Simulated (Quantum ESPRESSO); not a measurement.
# Near-edge structure at the K K edge of KFeF3 (Pm-3m), part 3 of 3

Aim: the near-edge shape at the K K edge of KFeF3 (Pm-3m), and what the core hole does to it.

Quantum ESPRESSO 7.5; X-ray absorption near-edge structure, plane-wave PAW PBE+U, one-electron final states by a Lanczos continued fraction.

So far. Step 8 (Spectrum with XCH, K atom 2): Main maxima below 30 eV (height): 4.4 eV (1.93), 7.8 eV (2.57), 9.1 eV (2.14), 17.1 eV (1.06), 20.4 eV (1.04) and 22.0 eV (1.07).  Step 8 (Spectrum with XCH, K atom 2): The total-energy difference is 3624.70 eV. One term is added: -19.86 eV, since the hole is spin-paired here and a spin-polarised one costs that much less in the free atom (computed apart). The photon energy is then 3604.84 eV. The tabulated edge of the element is 3608.4 eV.

## Step 9: Another broadening

The final state's lifetime shortens with energy, so measured features broaden above the edge; the saved Lanczos coefficients are redrawn with a width that grows.

The input, xspectra_plot.in:

```
&input_xspectra
   calculation='xanes_dipole', edge='K'
   prefix='x', outdir='tmp', xiabs=2, xe0=9.0408
   xonly_plot=.true., x_save_file='xanes.sav'
   xniter=3000, xcheck_conv=20, xerror=0.005
   xcoordcrys=.false., xepsilon(1)=1, xepsilon(2)=0, xepsilon(3)=0
/
&plot
   xnepoint=413, xemin=-10, xemax=45, terminator=.true., cut_occ_states=.true.
   gamma_mode='variable', gamma_energy(1)=4, gamma_energy(2)=25, gamma_value(1)=0.37, gamma_value(2)=2.5
/
&pseudos
   filecore='../K.wfc'
/
&cut_occ
   cut_desmooth=0.1, cut_stepl=0.05, cut_stepu=0.05, cut_ierror=1e-5
/
7 7 7 0 0 0
```

The run is started by

```bash
$ OMP_NUM_THREADS=1 xspectra.x -in xspectra_plot.in > xspectra_plot.out
```

The log of the run:

```text
     [... banner and references ...]
Reading input_file
     -------------------------------------------------------------------------

     calculation: xanes_dipole

     xonly_plot: TRUE
        => only the spectrum plot

     main plot parameters:
        cut_occ_states: TRUE
        gamma_mode:  variable
        -> first, constant up to point ( 4.00, 0.37) [eV]
        -> then, linear up to point (25.00, 2.50) [eV]
        -> finally, constant up to xemax
        xemin [eV]: -10.00
        xemax [eV]:  45.00
        xnepoint:  413
[...]
xemin [eV]: -10.00
        xemax [eV]:  45.00
        xnepoint:  413
        energy-dependent broadening parameter:
         -> first, constant up to point ( 4.00, 0.37) [eV]
         -> then, linear up to point (25.00, 2.50) [eV]
         -> finally, constant up to xemax
        Core level energy [eV]:  -3608.
         (from electron binding energy of neutral atoms in X-ray data booklet)

     Cross-section successfully written in xanes.dat

     -------------------------------------------------------------------------
                                END JOB XSpectra
     -------------------------------------------------------------------------
[key lines of the parts left out:]
Fermi level [eV]:   9.3907
```

Run time: 8.6 s. Hardware: 1 MPI rank of Intel Xeon Platinum 8488C (Sapphire Rapids), shared host; peak memory 0.08 GiB.

With a Lorentzian half width 0.37 eV up to 4 eV, rising linearly to 2.5 eV at 25 eV, the maxima are 4.3 eV (1.92), 7.8 eV (2.13) and 21.4 eV (0.86).

## Step 10: Spectrum with XCH, other settings, K atom 2

Another set-up is tried: cut_occ_states from yes to no.

The input, xspectra.in:

```
&input_xspectra
   calculation='xanes_dipole', edge='K'
   prefix='x', outdir='tmp', xiabs=2, xe0=9.0408
   xonly_plot=.false., x_save_file='xanes.sav'
   xniter=3000, xcheck_conv=20, xerror=0.005
   xcoordcrys=.false., xepsilon(1)=1, xepsilon(2)=0, xepsilon(3)=0
/
&plot
   xnepoint=413, xemin=-10, xemax=45, terminator=.true., cut_occ_states=.false.
   xgamma=0.4
/
&pseudos
   filecore='../K.wfc'
/
&cut_occ
   cut_desmooth=0.1, cut_stepl=0.05, cut_stepu=0.05, cut_ierror=1e-5
/
6 6 6 0 0 0
```

The run is started by

```bash
$ OMP_NUM_THREADS=1 mpirun --oversubscribe --bind-to none -np 4 xspectra.x -nk 4 -in xspectra.in > xspectra.out
```

The log of the run:

```text
     [... banner and references ...]
Reading input_file

     calculation: xanes_dipole

     xepsilon  [cartesian coordinates]:   1.000000   0.000000   0.000000

     xonly_plot: FALSE
        => complete calculation: Lanczos + spectrum plot

     filecore (core-wavefunction file): ../K.wfc

     main plot parameters:
        cut_occ_states: FALSE
        gamma_mode:  constant
        -> using xgamma [eV]:  0.40
        xemin [eV]: -10.00
        xemax [eV]:  45.00
        xnepoint:  413
        xe0 [eV]:   9.040800 (energy zero read in input file)

[...]
xemin [eV]: -10.00
        xemax [eV]:  45.00
        xnepoint:  413
        constant broadening parameter [eV]:    0.400
        Core level energy [eV]:  -3608.
         (from electron binding energy of neutral atoms in X-ray data booklet)

     Cross-section successfully written in xanes.dat

     ... End STEP 2 ...

                                END JOB XSpectra

Note: The following floating-point exceptions are signalling: IEEE_DENORMAL
Note: The following floating-point exceptions are signalling: IEEE_DENORMAL
Note: The following floating-point exceptions are signalling: IEEE_DENORMAL
Note: The following floating-point exceptions are signalling: IEEE_DENORMAL
```

Elapsed: 3.6 min, on 4 MPI ranks; peak memory 0.19 GiB; 14 min of CPU time.

The run finished. A setting was moved off its sound value on purpose, so it serves as a test and not as the result.

The fault put into the input: transitions to filled states aren't cut.

This run also has another mesh (6×6×6 against 7×7×7), so the 2 % r.m.s. difference can't be laid on the changed setting alone. The highest intensity below 24 eV stays at 7.8 eV.

| E (eV) | first run | this run |
| --- | --- | --- |
| -2.0 | 0.04 | 0.07 |
| -0.5 | 0.08 | 0.11 |
| 1.0 | 0.31 | 0.33 |
| 2.5 | 0.63 | 0.66 |
| 4.0 | 1.71 | 1.69 |
| 5.5 | 0.86 | 0.86 |
| 7.0 | 1.96 | 1.95 |
| 8.5 | 2.06 | 2.05 |
| 10.0 | 1.41 | 1.38 |
| 11.5 | 0.77 | 0.78 |
| 13.0 | 0.36 | 0.37 |
| 14.5 | 0.43 | 0.44 |
| 16.0 | 0.65 | 0.66 |
| 17.5 | 1.02 | 1.00 |
| 19.0 | 0.72 | 0.68 |
| 20.5 | 1.03 | 1.06 |
| 22.0 | 1.07 | 1.03 |
| 23.5 | 0.71 | 0.69 |
| 25.0 | 0.54 | 0.53 |
| 26.5 | 0.66 | 0.68 |
| 28.0 | 0.84 | 0.84 |
| 29.5 | 1.61 | 1.58 |
| 31.0 | 2.18 | 2.32 |

## Step 11: Reference energy of the cell

The cell changes for the next run, so it gets a reference energy of its own.

The input, scf.in:

```
&control
   calculation='scf', prefix='x', pseudo_dir='../pp', outdir='tmp', tprnfor=.true.
/
&system
   ibrav=0, nat=5, ntyp=3, nbnd=25
   ecutwfc=49, ecutrho=350
   occupations='smearing', smearing='mv', degauss=0.015
   nspin=2
   starting_magnetization(1)=0.50
/
&electrons
   conv_thr=5.0e-08, electron_maxstep=120
   mixing_beta=0.3, mixing_mode='local-TF'
/
ATOMIC_SPECIES
Fe 1.0 Fe.pbe-n-kjpaw.UPF
K 1.0 K.pbe-spn-kjpaw.UPF
F 1.0 F.pbe-n-kjpaw.UPF
CELL_PARAMETERS angstrom
  4.11980000 0.00000000 0.00000000
  0.00000000 4.11980000 0.00000000
  0.00000000 0.00000000 4.11980000
ATOMIC_POSITIONS crystal
Fe   0.00000000 0.00000000 0.00000000
K    0.50000000 0.50000000 0.50000000
F    0.00000000 0.00000000 0.50000000
F    0.00000000 0.50000000 0.00000000
F    0.50000000 0.00000000 0.00000000
K_POINTS automatic
6 6 6 0 0 0
HUBBARD (ortho-atomic)
U Fe-3d 5.3
```

The run is started by

```bash
$ OMP_NUM_THREADS=1 mpirun --oversubscribe --bind-to none -np 4 pw.x -nk 4 -in scf.in > scf.out
```

The log of the run:

```text
     [... banner and references ...]
[banner, memory and clock lines left out]
using ibrav=0 with symmetry is DISCOURAGED, use correct ibrav instead

     G-vector sticks info

     bravais-lattice index     =            0
     lattice parameter (alat)  =       7.7853  a.u.
     unit-cell volume          =     471.8729 (a.u.)^3
     number of atoms/cell      =            5
     number of atomic types    =            3
[...]
Total force =     0.000000     Total SCF correction =     0.000000

     XML data file, charge density, pseudopotentials, collected wavefunctions

Note: The following floating-point exceptions are signalling: IEEE_DENORMAL
Note: The following floating-point exceptions are signalling: IEEE_DENORMAL
Note: The following floating-point exceptions are signalling: IEEE_DENORMAL
Note: The following floating-point exceptions are signalling: IEEE_DENORMAL
[key lines of the parts left out:]
!    total energy              =    -433.06828291 Ry
total magnetization       =     4.00 Bohr mag/cell
the Fermi energy is     7.6896 ev
convergence has been achieved in  11 iterations
```

Elapsed: 20 s, on 4 MPI ranks; peak memory 0.16 GiB.

## Step 12: Cell with XCH, K atom 2

A smaller cell brings the holes closer; here they are 4.1 Å apart.

Changed against the first core-hole run: supercell atoms from 10 to 5.

scf.in, as its differences from that of step 11:

```diff
@@ -4,3 +4,3 @@
 &system
-   ibrav=0, nat=5, ntyp=3, nbnd=25
+   ibrav=0, nat=5, ntyp=3, nbnd=26
    ecutwfc=49, ecutrho=350
@@ -16,3 +16,3 @@
 Fe 1.0 Fe.pbe-n-kjpaw.UPF
-K 1.0 K.pbe-spn-kjpaw.UPF
+K0 1.0 K.pbe-spn-kjpaw-1sch.UPF
 F 1.0 F.pbe-n-kjpaw.UPF
@@ -24,3 +24,3 @@
 Fe   0.00000000 0.00000000 0.00000000
-K    0.50000000 0.50000000 0.50000000
+K0   0.50000000 0.50000000 0.50000000
 F    0.00000000 0.00000000 0.50000000
```

The log of the run:

```text
     [... banner and references ...]
[banner, memory and clock lines left out]
using ibrav=0 with symmetry is DISCOURAGED, use correct ibrav instead

     G-vector sticks info

     bravais-lattice index     =            0
     lattice parameter (alat)  =       7.7853  a.u.
     unit-cell volume          =     471.8729 (a.u.)^3
     number of atoms/cell      =            5
     number of atomic types    =            3
[...]
Total force =     0.000000     Total SCF correction =     0.000000

     XML data file, charge density, pseudopotentials, collected wavefunctions

Note: The following floating-point exceptions are signalling: IEEE_DENORMAL
Note: The following floating-point exceptions are signalling: IEEE_DENORMAL
Note: The following floating-point exceptions are signalling: IEEE_DENORMAL
Note: The following floating-point exceptions are signalling: IEEE_DENORMAL
[key lines of the parts left out:]
!    total energy              =    -437.26361203 Ry
total magnetization       =     3.35 Bohr mag/cell
the Fermi energy is     9.7322 ev
convergence has been achieved in  15 iterations
```

Run time: 27 s. Hardware: 4 MPI ranks; peak memory 0.17 GiB.

## Step 13: Spectrum with XCH, K atom 2

Changed against the first core-hole run: supercell atoms from 10 to 5.

The input, xspectra.in:

```
&input_xspectra
   calculation='xanes_dipole', edge='K'
   prefix='x', outdir='tmp', xiabs=2, xe0=9.7322
   xonly_plot=.false., x_save_file='xanes.sav'
   xniter=3000, xcheck_conv=20, xerror=0.005
   xcoordcrys=.false., xepsilon(1)=1, xepsilon(2)=0, xepsilon(3)=0
/
&plot
   xnepoint=413, xemin=-10, xemax=45, terminator=.true., cut_occ_states=.true.
   xgamma=0.4
/
&pseudos
   filecore='../K.wfc'
/
&cut_occ
   cut_desmooth=0.1, cut_stepl=0.05, cut_stepu=0.05, cut_ierror=1e-5
/
7 7 7 0 0 0
```

The run is started by

```bash
$ OMP_NUM_THREADS=1 mpirun --oversubscribe --bind-to none -np 4 xspectra.x -nk 4 -in xspectra.in > xspectra.out
```

The log of the run:

```text
     [... banner and references ...]
Reading input_file

     calculation: xanes_dipole

     xepsilon  [cartesian coordinates]:   1.000000   0.000000   0.000000

     xonly_plot: FALSE
        => complete calculation: Lanczos + spectrum plot

     filecore (core-wavefunction file): ../K.wfc

     main plot parameters:
        cut_occ_states: TRUE
        gamma_mode:  constant
        -> using xgamma [eV]:  0.40
        xemin [eV]: -10.00
        xemax [eV]:  45.00
        xnepoint:  413
        xe0 [eV]:   9.732200 (energy zero read in input file)

[...]
xe0 [eV]:    9.7322
        the occupied states are elimintate from the spectrum
        xemin [eV]: -10.00
        xemax [eV]:  45.00
        xnepoint:  413
        constant broadening parameter [eV]:    0.400
        Core level energy [eV]:  -3608.
         (from electron binding energy of neutral atoms in X-ray data booklet)

     Cross-section successfully written in xanes.dat

     ... End STEP 2 ...

                                END JOB XSpectra

Note: The following floating-point exceptions are signalling: IEEE_DENORMAL
Note: The following floating-point exceptions are signalling: IEEE_DENORMAL
Note: The following floating-point exceptions are signalling: IEEE_DENORMAL
```

The job ended after 76 s (4 MPI ranks; peak memory 0.12 GiB).

These settings depart from the first run's and aren't meant as converged.

Against the first run the r.m.s. difference is 38 %. The highest intensity below 24 eV goes from 7.8 eV (2.57) to 7.6 eV (3.22).

| E (eV) | first run | this run |
| --- | --- | --- |
| -2.0 | 0.04 | 0.04 |
| -0.5 | 0.08 | 0.10 |
| 1.0 | 0.31 | 0.46 |
| 2.5 | 0.63 | 0.50 |
| 4.0 | 1.71 | 1.02 |
| 5.5 | 0.86 | 1.75 |
| 7.0 | 1.96 | 2.37 |
| 8.5 | 2.06 | 1.98 |
| 10.0 | 1.41 | 0.67 |
| 11.5 | 0.77 | 0.52 |
| 13.0 | 0.36 | 0.47 |
| 14.5 | 0.43 | 0.70 |
| 16.0 | 0.65 | 1.17 |
| 17.5 | 1.02 | 0.73 |
| 19.0 | 0.72 | 0.75 |
| 20.5 | 1.03 | 0.83 |
| 22.0 | 1.07 | 0.52 |
| 23.5 | 0.71 | 0.50 |
| 25.0 | 0.54 | 0.74 |
| 26.5 | 0.66 | 0.77 |
| 28.0 | 0.84 | 1.20 |
| 29.5 | 1.61 | 1.95 |
| 31.0 | 2.18 | 1.60 |

## Step 14: With and without the hole

Both curves are counted from their own zero, so only the shift of weight within the empty states shows.

| E (eV) | no hole | XCH |
| --- | --- | --- |
| -2.0 | 0.02 | 0.04 |
| -1.0 | 0.03 | 0.06 |
| 0.0 | 0.04 | 0.13 |
| 1.0 | 0.06 | 0.31 |
| 2.0 | 0.14 | 0.43 |
| 3.0 | 0.27 | 0.92 |
| 4.0 | 0.45 | 1.71 |
| 5.0 | 0.74 | 1.05 |
| 6.0 | 0.80 | 1.14 |
| 7.0 | 0.63 | 1.96 |
| 8.0 | 0.73 | 2.42 |
| 9.0 | 1.60 | 2.13 |
| 10.0 | 1.93 | 1.41 |
| 11.0 | 2.89 | 0.82 |
| 12.0 | 2.65 | 0.72 |
| 13.0 | 1.58 | 0.36 |
| 14.0 | 0.91 | 0.34 |
| 15.0 | 0.46 | 0.47 |
| 16.0 | 0.45 | 0.65 |
| 17.0 | 0.65 | 1.05 |
| 18.0 | 1.15 | 0.88 |
| 19.0 | 1.32 | 0.72 |
| 20.0 | 0.91 | 0.88 |
| 21.0 | 0.69 | 0.91 |
| 22.0 | 0.74 | 1.07 |
| 23.0 | 0.82 | 0.86 |
| 24.0 | 1.22 | 0.66 |
| 25.0 | 0.97 | 0.54 |
| 26.0 | 0.81 | 0.63 |
| 27.0 | 0.52 | 0.71 |
| 28.0 | 0.56 | 0.84 |
| 29.0 | 0.51 | 1.33 |
| 30.0 | 0.75 | 1.82 |
| 31.0 | 0.94 | 2.18 |
| 32.0 | 1.67 | 2.23 |

With each curve scaled to its own mean, the area from −2 to 6 eV with the hole is 5.2 against 2.2, and the centre of weight from −1 to 20 eV moves by -2.3 eV: the hole pulls the absorber's empty states down.

## Step 15: Results

- absorber and edge: K K, atom 2 of the ground-state input (counted from 1)
- surroundings: 12 F at 2.91 Å (cuboctahedral, site symmetry m-3m)
- highest intensity below 24 eV: 7.8 eV above the zero, height 2.57
- photon energy of the zero, with the added terms: 3604.8 eV (raw 3624.7 eV; uncertain by a few eV)

The K K edge of atom 2, with 12 F at 2.91 Å (cuboctahedral, site symmetry m-3m), has its highest intensity of the first 24 eV at 7.8 eV above the zero, near 3613 eV in photon energy (uncertain by a few eV), 2.6 times the mean level of the first 20 eV (Lorentzian half width 0.4 eV). With each curve scaled to its own mean, the area from −2 to 6 eV with the hole is 5.2 against 2.2, and the centre of weight from −1 to 20 eV moves by -2.3 eV: the hole pulls the absorber's empty states down. A cell with holes 4.1 Å apart changes the curve by 38 % r.m.s. (28 % after the best shift). 2 further runs of this session are left out of this account as redundant. The unit cell's mesh shows no gap over 0.35 eV. That is right for a metallic compound; for a small-gap or correlated insulator it would be the fault of the functional or of the assumed magnetic order, and the hole would be screened too well. The spins start ferromagnetically in a simple order, which needn't be the measured one; gap and edge can depend on it. The holes are only 5.8 Å apart, so the shape is probably not converged with cell size; no larger cell was run here. The structure is a published determination, not relaxed.

[Banner, clock and machine lines of the logs are left out without a mark of their own.]

[Logs are printed without paths, hosts, clocks, repeated set-up lines and the standing remarks that a program may print on its own settings, such as how far it seeks lower states.]

[Hosts, paths, dates, database ids (printed as entryN), source tags and the programs' standing remarks are cut or masked in the printed files.]

[Lists of maxima count a maximum above −3 eV only where it reaches 4 % of the highest in the window and stands out from its surroundings by 2 % of it (1.5 % where it reaches 55 %); shoulders and weaker maxima are passed over, and of the rest the first, up to two pre-edge ones and the few strongest are named.]
